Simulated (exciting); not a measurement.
# Cd L₃-edge absorption of CdCl2, all-electron BSE, part 2 of 3

How far do the exchange and direct terms reshape the Cd L₃ edge of CdCl2?

exciting sodium; X-ray absorption, core-level Bethe-Salpeter equation, exchange and statically screened direct term, Tamm-Dancoff, all-electron LAPW+lo LDA.

So far. Step 3 (A richer basis for the empty states): Against the first ground state the total energy moves by -12 meV an atom and the gap by -0.03 eV.

The database entry behind the starting cell has ideal inner coordinates that were not refined, so it need not match the best structure at ambient conditions.

## Step 4: Screening, kernels and BSE for Cd atom 1

The absorber has 6 Cl at 2.66 Å (octahedral, site symmetry -3m).

Contents of input.xml:

```
<input>
  <title>CdCl2</title>
  <structure speciespath="." autormt="false" epslat="1.0e-5">
    <crystal>
      <basevect>3.6377227892 2.1002402316 10.9982060433</basevect>
      <basevect>-3.6377227892 2.1002402316 10.9982060433</basevect>
      <basevect>0.0000000000 -4.2004804632 10.9982060433</basevect>
    </crystal>
    <species speciesfile="Cd.xml" rmt="2.300">
      <atom coord="0.0000000000 0.0000000000 0.0000000000"/>
    </species>
    <species speciesfile="Cl.xml" rmt="2.300">
      <atom coord="0.7500000000 0.7500000000 0.7500000000"/>
      <atom coord="0.2500000000 0.2500000000 0.2500000000"/>
    </species>
  </structure>
  <groundstate do="skip" xctype="LDA_PW" ngridk="4 4 4" rgkmax="7" gmaxvr="14" nempty="8" swidth="0.001" maxscl="100" epsengy="1e-5"/>
  <xs xstype="BSE" ngridk="3 3 3" ngridq="3 3 3" vkloff="0.097 0.273 0.493" rgkmax="7" nempty="31" gqmax="3" lmaxapwwf="5" lmaxemat="3" broad="0.04594" tevout="true">
    <energywindow intv="126.958 128.574" points="439"/>
    <screening screentype="full" nempty="53"/>
    <BSE xas="true" xasspecies="1" xasatom="1" xasedge="L3" bsetype="singlet" nstlxas="1 27"/>
    <qpointset>
      <qpoint>0 0 0</qpoint>
    </qpointset>
    <plan>
      <doonly task="xsgeneigvec"/>
      <doonly task="writepmatxs"/>
      <doonly task="scrgeneigvec"/>
      <doonly task="scrwritepmat"/>
      <doonly task="screen"/>
      <doonly task="scrcoulint"/>
    </plan>
  </xs>
</input>
```

Contents of input.xml for the exchange start (cutoff and plan only):

```
  gqmax="2"
  <plan>
    <doonly task="exccoulint"/>
  </plan>
```

Contents of input.xml for the last start (plan only):

```
  <plan>
    <doonly task="bse"/>
  </plan>
```

Run with:

```console
> OMP_NUM_THREADS=1 mpirun -n 2 exciting
> OMP_NUM_THREADS=1 mpirun -n 2 exciting
> OMP_NUM_THREADS=2 exciting
```

Numbers of over 12 decimals in the logs are rounded to 6 here.

The log of the run:

```text
| EXCITING SODIUM started for task xsgeneigvec ( 301)                          =
One-shot GS runs for BSE calculations
One-shot GS runs for k+qmt/2 grids
Info(xsgeneigvec): Generating eigenvectors for Q-point      1
Info(xsgeneigvec): Generation of eigenvectors finished
| EXCITING SODIUM started for task writepmatxs ( 320)                          =
Info(writepmatxs): Momentum matrix elements finished
| EXCITING SODIUM started for task scrgeneigvec ( 401)                         =
One-shot GS runs for BSE calculations
One-shot GS runs for k+qmt/2 grids
Info(xsgeneigvec): Generating eigenvectors for Q-point      1
Using screening GS parameters.
Info(xsgeneigvec): Generation of eigenvectors finished
| EXCITING SODIUM started for task scrwritepmat ( 420)                         =
Info(writepmatxs): Momentum matrix elements finished
Info(scrwritepmat): Momentum matrix elements for screening finished
| EXCITING SODIUM started for task screen ( 430)                               =
Info(screenlauncher): Calculating screening for unshifted q-grid.
Info(screenlauncher): Number of q points:       6
Info(screenlauncher): lowest (partially)  unoccupied state:     17
Info(screenlauncher): highest (partially) occupied state  :     16
Info(screenlauncher): number of occupied states considered:   16
Info(screenlauncher): number of unoccupied states considered:   54
Info(screenlauncher): Starting loop over q-points
Info(screenlauncher): Screening for unshifted q-grid finished
Info(screenlauncher): Screening finished
| EXCITING SODIUM started for task scrcoulint ( 440)                           =
Info(scrcoulintlauncher): Setting up screened Coulomb interaction matrix W.
Info(scrcoulintlauncher): Using momentum transfer vectors from list :   1 to  1
Info(scrcoulintlauncher): Calculating screened Coulomb interaction matrix W
Info(scrcoulintlauncher): Momentum transfer list index: iqmt=  1
Info(scrcoulintlauncher): Momentum transfer: vqmtl=   0.000   0.000   0.000
Info(scrcoulintlauncher): Calculating RR block of W
Info(scrcoulint): Inspecting occupations...
Info(setranges_modxs): Number of non-reduced k-points:       27
Info(setranges_modxs): Number of states considered:       48
Info(setranges_modxs): Number of (partially) occupied states:       30
Info(setranges_modxs): Highest (partially) occupied states:       16
Info(setranges_modxs): Number of (partially) unoccupied states:       32
Info(setranges_modxs): Lowest (partially) unoccupied states:       17
Info(scrcoulint): Selecting transitions...
Info(select_transitions): Inspecting transitions in the  band interval:
  lowest occupied state:   7
  highest occupied state:  10
  lowest unoccupied state:  17
  highest unoccupied state:  43
  Opening gap with a scissor of:      0.000/H      0.000/eV
Info(select_transitions): Number of participating transitions:    2916
Info(scrcoulint): Size of file SCCLI will be about     0.065699 GB
Info(scrcoulint): Using q-grid
Info(scrcoulint): Number of reduced q-points:      6
Info(scrcoulint): Number of non-reduced q-points:     27
Info(scrcoulint): Calculating W(G1,G2,qr) fourier coefficients
Info(scrcoulint): Calculating W matrix elements
Info(scrcoulintlauncher): Screened coulomb interaction finished for iqmt=   1
| EXCITING SODIUM started for task exccoulint ( 441)                           =
Info(exccoulintlauncher): Setting up exchange interaction matrix V.
Info(exccoulintlauncher): Using momentum transfer vectors from list :   1 to  1
Info(exccoulintlauncher):Calculating exchange interaction matrix V
Info(exccoulintlauncher): Momentum transfer list index: iqmt=  1
Info(exccoulintlauncher): Momentum transfer: vqmtl=   0.000   0.000   0.000
Info(exccoulintlauncher): Calculating RR block of V
Info(exccoulint): Inspecting occupations...
Info(setranges_modxs): Number of non-reduced k-points:       27
Info(setranges_modxs): Number of states considered:       48
Info(setranges_modxs): Number of (partially) occupied states:       30
Info(setranges_modxs): Highest (partially) occupied states:       16
Info(setranges_modxs): Number of (partially) unoccupied states:       32
Info(setranges_modxs): Lowest (partially) unoccupied states:       17
Info(exccoulint): Selecting transitions...
Info(select_transitions): Inspecting transitions in the  band interval:
  lowest occupied state:   7
  highest occupied state:  10
  lowest unoccupied state:  17
  highest unoccupied state:  43
  Opening gap with a scissor of:      0.000/H      0.000/eV
Info(select_transitions): Number of participating transitions:    2916
Info(exccoulint): Size of file EXCLI will be about     0.065699 GB
Info(exccoulint): Generating plane wave matrix elements for momentum transfer iqmt=   1
  Timing (in seconds)	   :     732.087
Info(exccoulint): Generating V matrix elements
Info(exccoulint): Zeroing Coulomb potential at G+qmt index:  1
Info(exccoulintlauncher): Exchange interaction finished for iqmt=   1
| EXCITING SODIUM started for task bse ( 445)                                  =
Info(bselauncher): Init time:    2.319452
Info(bselauncher): Setting up and diagonalizing BSE Hamiltonian.
Info(bselauncher): Using momentum transfer vectors from list :   1 to  1
Info(bselauncher): Distributing qmt-points over   1 processes.
Info(bselauncher): BSE type: singlet
Info(bselauncher): Momentum transfer list index: iqmt=  1
Info(bselauncher): Momentum transfer: vqmtl=   0.000   0.000   0.000
Info(bse): Inspecting occupations...
Info(setranges_modxs): Number of non-reduced k-points:       27
Info(setranges_modxs): Number of states considered:       48
Info(setranges_modxs): Number of (partially) occupied states:       30
Info(setranges_modxs): Highest (partially) occupied states:       16
Info(setranges_modxs): Number of (partially) unoccupied states:       32
Info(setranges_modxs): Lowest (partially) unoccupied states:       17
Info(select_transitions): Inspecting transitions in the  band interval:
  lowest occupied state:   7
  highest occupied state:  10
  lowest unoccupied state:  17
  highest unoccupied state:  43
  Opening gap with a scissor of:      0.000/H      0.000/eV
Info(select_transitions): Number of participating transitions:    2916
Info(bse): Selecting transitions...
Info(bse):bsegap (eV):  3467.231908
Info(bse): Assembling BSE matrix
  RR/RA blocks of global BSE-Hamiltonian:
  Size of the Hamiltonian:    2916
  Number of k-points:      27
  Distributing matrix to   1 processes
  Local matrix shape   2916 x  2916
Info(bse): max local RAM needed for BSE matrices ~     0.126705 GB
Info(setup_bse_block): Setting up RR part of hamiltonian
Info(setup_bse_block): Singlet spin state
Info(bse): Diagonalizing RR Hamiltonian (TDA)
Info(bse): Invoking Lapack routine ZHEEVR
      2916 eigen solutions found in the interval:
         i1=       1 i2=    2916
Info(bse): Writing excition energies and oscillator strengths to text file.
Info(makespectrum_dist): Making spectrum using formula for coupling with time reversed AR basis.
Info(makespectrum_dist): Using formalism for vanishing momentum transfer.
Info(writederived): Writing quantities derived from the macroscopic dielectric function.
Info(bselauncher): Spectrum finished for iqmt=  1
Info(bselauncher): All done for BSE type singlet
```

Wall time 28 min (2 MPI ranks of Intel Xeon at 2.50GHz (Skylake/Cascade Lake), shared host).

Wall time by task: xsgeneigvec 16 s, writepmatxs 28 s, scrgeneigvec 11 s, scrwritepmat 8.8 s, screen 4.4 min, scrcoulint 9.2 min, exccoulint 12 min, bse 71 s.

The Cd L₃ spectrum of Cd atom 1 (energy from the Kohn–Sham onset, core level to the lowest empty state found on the meshes used, 3466.69 eV; the ground-state mesh sets it, and the shifted mesh has its lowest transition 0.54 eV above it; Im ε scaled to the maximum of the singlet run; cut below the end of the band set):

```
E (eV)  isotropic  ε ⊥ c  ε ∥ c
  -9.0       0.03   0.03   0.03
  -8.5       0.03   0.03   0.03
  -8.0       0.03   0.03   0.03
  -7.5       0.03   0.03   0.03
  -7.0       0.04   0.04   0.04
  -6.5       0.04   0.04   0.04
  -6.0       0.05   0.04   0.05
  -5.5       0.05   0.05   0.05
  -5.0       0.06   0.06   0.06
  -4.5       0.07   0.07   0.07
  -4.0       0.08   0.08   0.09
  -3.5       0.10   0.10   0.11
  -3.0       0.13   0.12   0.15
  -2.5       0.17   0.16   0.20
  -2.0       0.22   0.21   0.26
  -1.5       0.26   0.24   0.30
  -1.0       0.25   0.23   0.28
  -0.5       0.23   0.22   0.24
   0.0       0.22   0.22   0.22
   0.5       0.22   0.22   0.22
   1.0       0.23   0.23   0.23
   1.5       0.26   0.26   0.26
   2.0       0.31   0.31   0.31
   2.5       0.40   0.40   0.39
   3.0       0.52   0.53   0.50
   3.5       0.69   0.70   0.66
   4.0       0.86   0.88   0.83
   4.5       0.98   0.99   0.97
   5.0       1.00   0.99   1.01
   5.5       0.96   0.95   0.99
   6.0       0.91   0.90   0.93
   6.5       0.85   0.85   0.84
   7.0       0.80   0.82   0.76
   7.5       0.78   0.81   0.73
   8.0       0.78   0.80   0.74
   8.5       0.79   0.80   0.78
   9.0       0.81   0.81   0.81
   9.5       0.83   0.81   0.85
  10.0       0.85   0.84   0.89
  10.5       0.89   0.87   0.93
  11.0       0.90   0.89   0.94
  11.5       0.91   0.90   0.93
  12.0       0.93   0.93   0.92
  12.5       0.94   0.95   0.94
  13.0       0.96   0.96   0.97
  13.5       0.98   0.97   1.01
  14.0       0.99   0.98   1.03
  14.5       0.99   0.98   1.01
  15.0       0.98   0.98   0.98
  15.5       0.96   0.97   0.95
  16.0       0.94   0.95   0.94
  16.5       0.92   0.92   0.92
  17.0       0.89   0.89   0.91
  17.5       0.88   0.87   0.89
  18.0       0.87   0.87   0.85
  18.5       0.86   0.88   0.82
  19.0       0.85   0.87   0.79
  19.5       0.82   0.84   0.77
```

Maxima (height): -1.4 eV (0.26), 4.8 eV (1.00) and 14.1 eV (0.99).

The Hamiltonian has 2916 rows. The lowest groups of eigenvalues and the brightest ones, on the scale above (the program counts from the shifted mesh's onset, 0.54 eV higher). Core spinors bring spin-forbidden partners, so dark means forbidden by spin or by symmetry, and the shifted mesh splits states that symmetry would keep together:

```
energy (eV)  states within 10 meV  relative strength
     -1.540                     4               1.00
     -0.248                     4              0.046
      0.187                     4              0.075
      0.223                     4              0.021
      0.293                     4             0.0042
      0.325                     4              0.011
      4.190                     4               0.24
      4.274                     8               0.54
      4.314                     4               0.28
      4.549                     4               0.46
      4.632                     8               0.27
      6.024                     4               0.31
```

## Step 5: Independent particles

Changes to input.xml since step 4:

```diff
@@ -20,3 +20,3 @@
     <screening screentype="full" nempty="53"/>
-    <BSE xas="true" xasspecies="1" xasatom="1" xasedge="L3" bsetype="singlet" nstlxas="1 27"/>
+    <BSE xas="true" xasspecies="1" xasatom="1" xasedge="L3" bsetype="IP" nstlxas="1 27"/>
     <qpointset>
@@ -25,8 +25,3 @@
     <plan>
-      <doonly task="xsgeneigvec"/>
-      <doonly task="writepmatxs"/>
-      <doonly task="scrgeneigvec"/>
-      <doonly task="scrwritepmat"/>
-      <doonly task="screen"/>
-      <doonly task="scrcoulint"/>
+      <doonly task="bse"/>
     </plan>
```

Run with:

```console
> OMP_NUM_THREADS=2 exciting
```

The log of the run:

```text
| EXCITING SODIUM started for task bse ( 445)                                  =
Info(bselauncher): Init time:    2.505813
Info(bselauncher): Setting up and diagonalizing BSE Hamiltonian.
Info(bselauncher): Using momentum transfer vectors from list :   1 to  1
Info(bselauncher): Distributing qmt-points over   1 processes.
Info(bselauncher): BSE type: IP
Info(bselauncher): Momentum transfer list index: iqmt=  1
Info(bselauncher): Momentum transfer: vqmtl=   0.000   0.000   0.000
Info(bse): Inspecting occupations...
Info(setranges_modxs): Number of non-reduced k-points:       27
[...]
highest unoccupied state:  43
  Opening gap with a scissor of:      0.000/H      0.000/eV
Info(select_transitions): Number of participating transitions:    2916
Info(bse): Selecting transitions...
Info(bse):bsegap (eV):  3467.231908
Info(bse): IP requested, nothing much to do
Info(bse): Writing excition energies and oscillator strengths to text file.
Info(makespectrum_dist): Making spectrum using formula for coupling with time reversed AR basis.
Info(makespectrum_dist): Using formalism for vanishing momentum transfer.
Info(writederived): Writing quantities derived from the macroscopic dielectric function.
Info(bselauncher): Spectrum finished for iqmt=  1
Info(bselauncher): All done for BSE type IP
```

It took 4.5 s on 2 threads.

Maxima (height): 1.6 eV (0.26), 7.3 eV (0.76) and 17.1 eV (1.07); the curve is highest at the end of the window. Against the singlet run the r.m.s. difference is 30 %. Moving the earlier curve by +2.7 eV leaves 13 %. The highest maximum lies at 17.1 eV (1.07), against 4.8 eV (1.00).

## Step 6: Exchange alone

Changes to input.xml since step 5:

```diff
@@ -20,3 +20,3 @@
     <screening screentype="full" nempty="53"/>
-    <BSE xas="true" xasspecies="1" xasatom="1" xasedge="L3" bsetype="IP" nstlxas="1 27"/>
+    <BSE xas="true" xasspecies="1" xasatom="1" xasedge="L3" bsetype="RPA" nstlxas="1 27"/>
     <qpointset>
```

Run with:

```console
> OMP_NUM_THREADS=2 exciting
```

The log of the run:

```text
| EXCITING SODIUM started for task bse ( 445)                                  =
Info(bselauncher): Init time:    1.549689
Info(bselauncher): Setting up and diagonalizing BSE Hamiltonian.
Info(bselauncher): Using momentum transfer vectors from list :   1 to  1
Info(bselauncher): Distributing qmt-points over   1 processes.
Info(bselauncher): BSE type: RPA
Info(bselauncher): Momentum transfer list index: iqmt=  1
Info(bselauncher): Momentum transfer: vqmtl=   0.000   0.000   0.000
Info(bse): Inspecting occupations...
Info(setranges_modxs): Number of non-reduced k-points:       27
[...]
Info(setup_bse_block): Setting up RR part of hamiltonian
Info(setup_bse_block): Using RPA approximation
Info(bse): Diagonalizing RR Hamiltonian (TDA)
Info(bse): Invoking Lapack routine ZHEEVR
      2916 eigen solutions found in the interval:
         i1=       1 i2=    2916
Info(bse): Writing excition energies and oscillator strengths to text file.
Info(makespectrum_dist): Making spectrum using formula for coupling with time reversed AR basis.
Info(makespectrum_dist): Using formalism for vanishing momentum transfer.
Info(writederived): Writing quantities derived from the macroscopic dielectric function.
Info(bselauncher): Spectrum finished for iqmt=  1
Info(bselauncher): All done for BSE type RPA
```

Elapsed: 70 s, on 2 threads.

Maxima (height): 1.6 eV (0.26), 7.3 eV (0.76) and 17.1 eV (1.07); the curve is highest at the end of the window. The spectrum is that of the independent-particle run within 1 %.

## Step 7: Direct term alone

Changes to input.xml since step 6:

```diff
@@ -20,3 +20,3 @@
     <screening screentype="full" nempty="53"/>
-    <BSE xas="true" xasspecies="1" xasatom="1" xasedge="L3" bsetype="RPA" nstlxas="1 27"/>
+    <BSE xas="true" xasspecies="1" xasatom="1" xasedge="L3" bsetype="triplet" nstlxas="1 27"/>
     <qpointset>
```

Run with:

```console
> OMP_NUM_THREADS=2 exciting
```

The log of the run:

```text
| EXCITING SODIUM started for task bse ( 445)                                  =
Info(bselauncher): Init time:    1.494274
Info(bselauncher): Setting up and diagonalizing BSE Hamiltonian.
Info(bselauncher): Using momentum transfer vectors from list :   1 to  1
Info(bselauncher): Distributing qmt-points over   1 processes.
Info(bselauncher): BSE type: triplet
Info(bselauncher): Momentum transfer list index: iqmt=  1
Info(bselauncher): Momentum transfer: vqmtl=   0.000   0.000   0.000
Info(bse): Inspecting occupations...
[...]
Info(setup_bse_block): Setting up RR part of hamiltonian
Info(setup_bse_block): Triplet spin state
Info(bse): Diagonalizing RR Hamiltonian (TDA)
Info(bse): Invoking Lapack routine ZHEEVR
      2916 eigen solutions found in the interval:
         i1=       1 i2=    2916
Info(bse): Writing excition energies and oscillator strengths to text file.
Info(makespectrum_dist): Making spectrum using formula for coupling with time reversed AR basis.
Info(makespectrum_dist): Using formalism for vanishing momentum transfer.
Info(writederived): Writing quantities derived from the macroscopic dielectric function.
Info(bselauncher): Spectrum finished for iqmt=  1
Info(bselauncher): All done for BSE type triplet
```

It took 54 s on 2 threads.

Maxima (height): -1.4 eV (0.26), 4.8 eV (1.00) and 14.1 eV (0.99). The spectrum is that of the singlet run within 1 %.

[end of part 2 of 3]

[Banner, clock and machine lines of the logs are left out without a mark of their own.]

[Logs are printed without paths, hosts, clocks, repeated set-up lines and the standing remarks that a program may print on its own settings, such as how far it seeks lower states.]

[Hosts, paths, dates, database ids (printed as entryN), source tags and the programs' standing remarks are cut or masked in the printed files.]
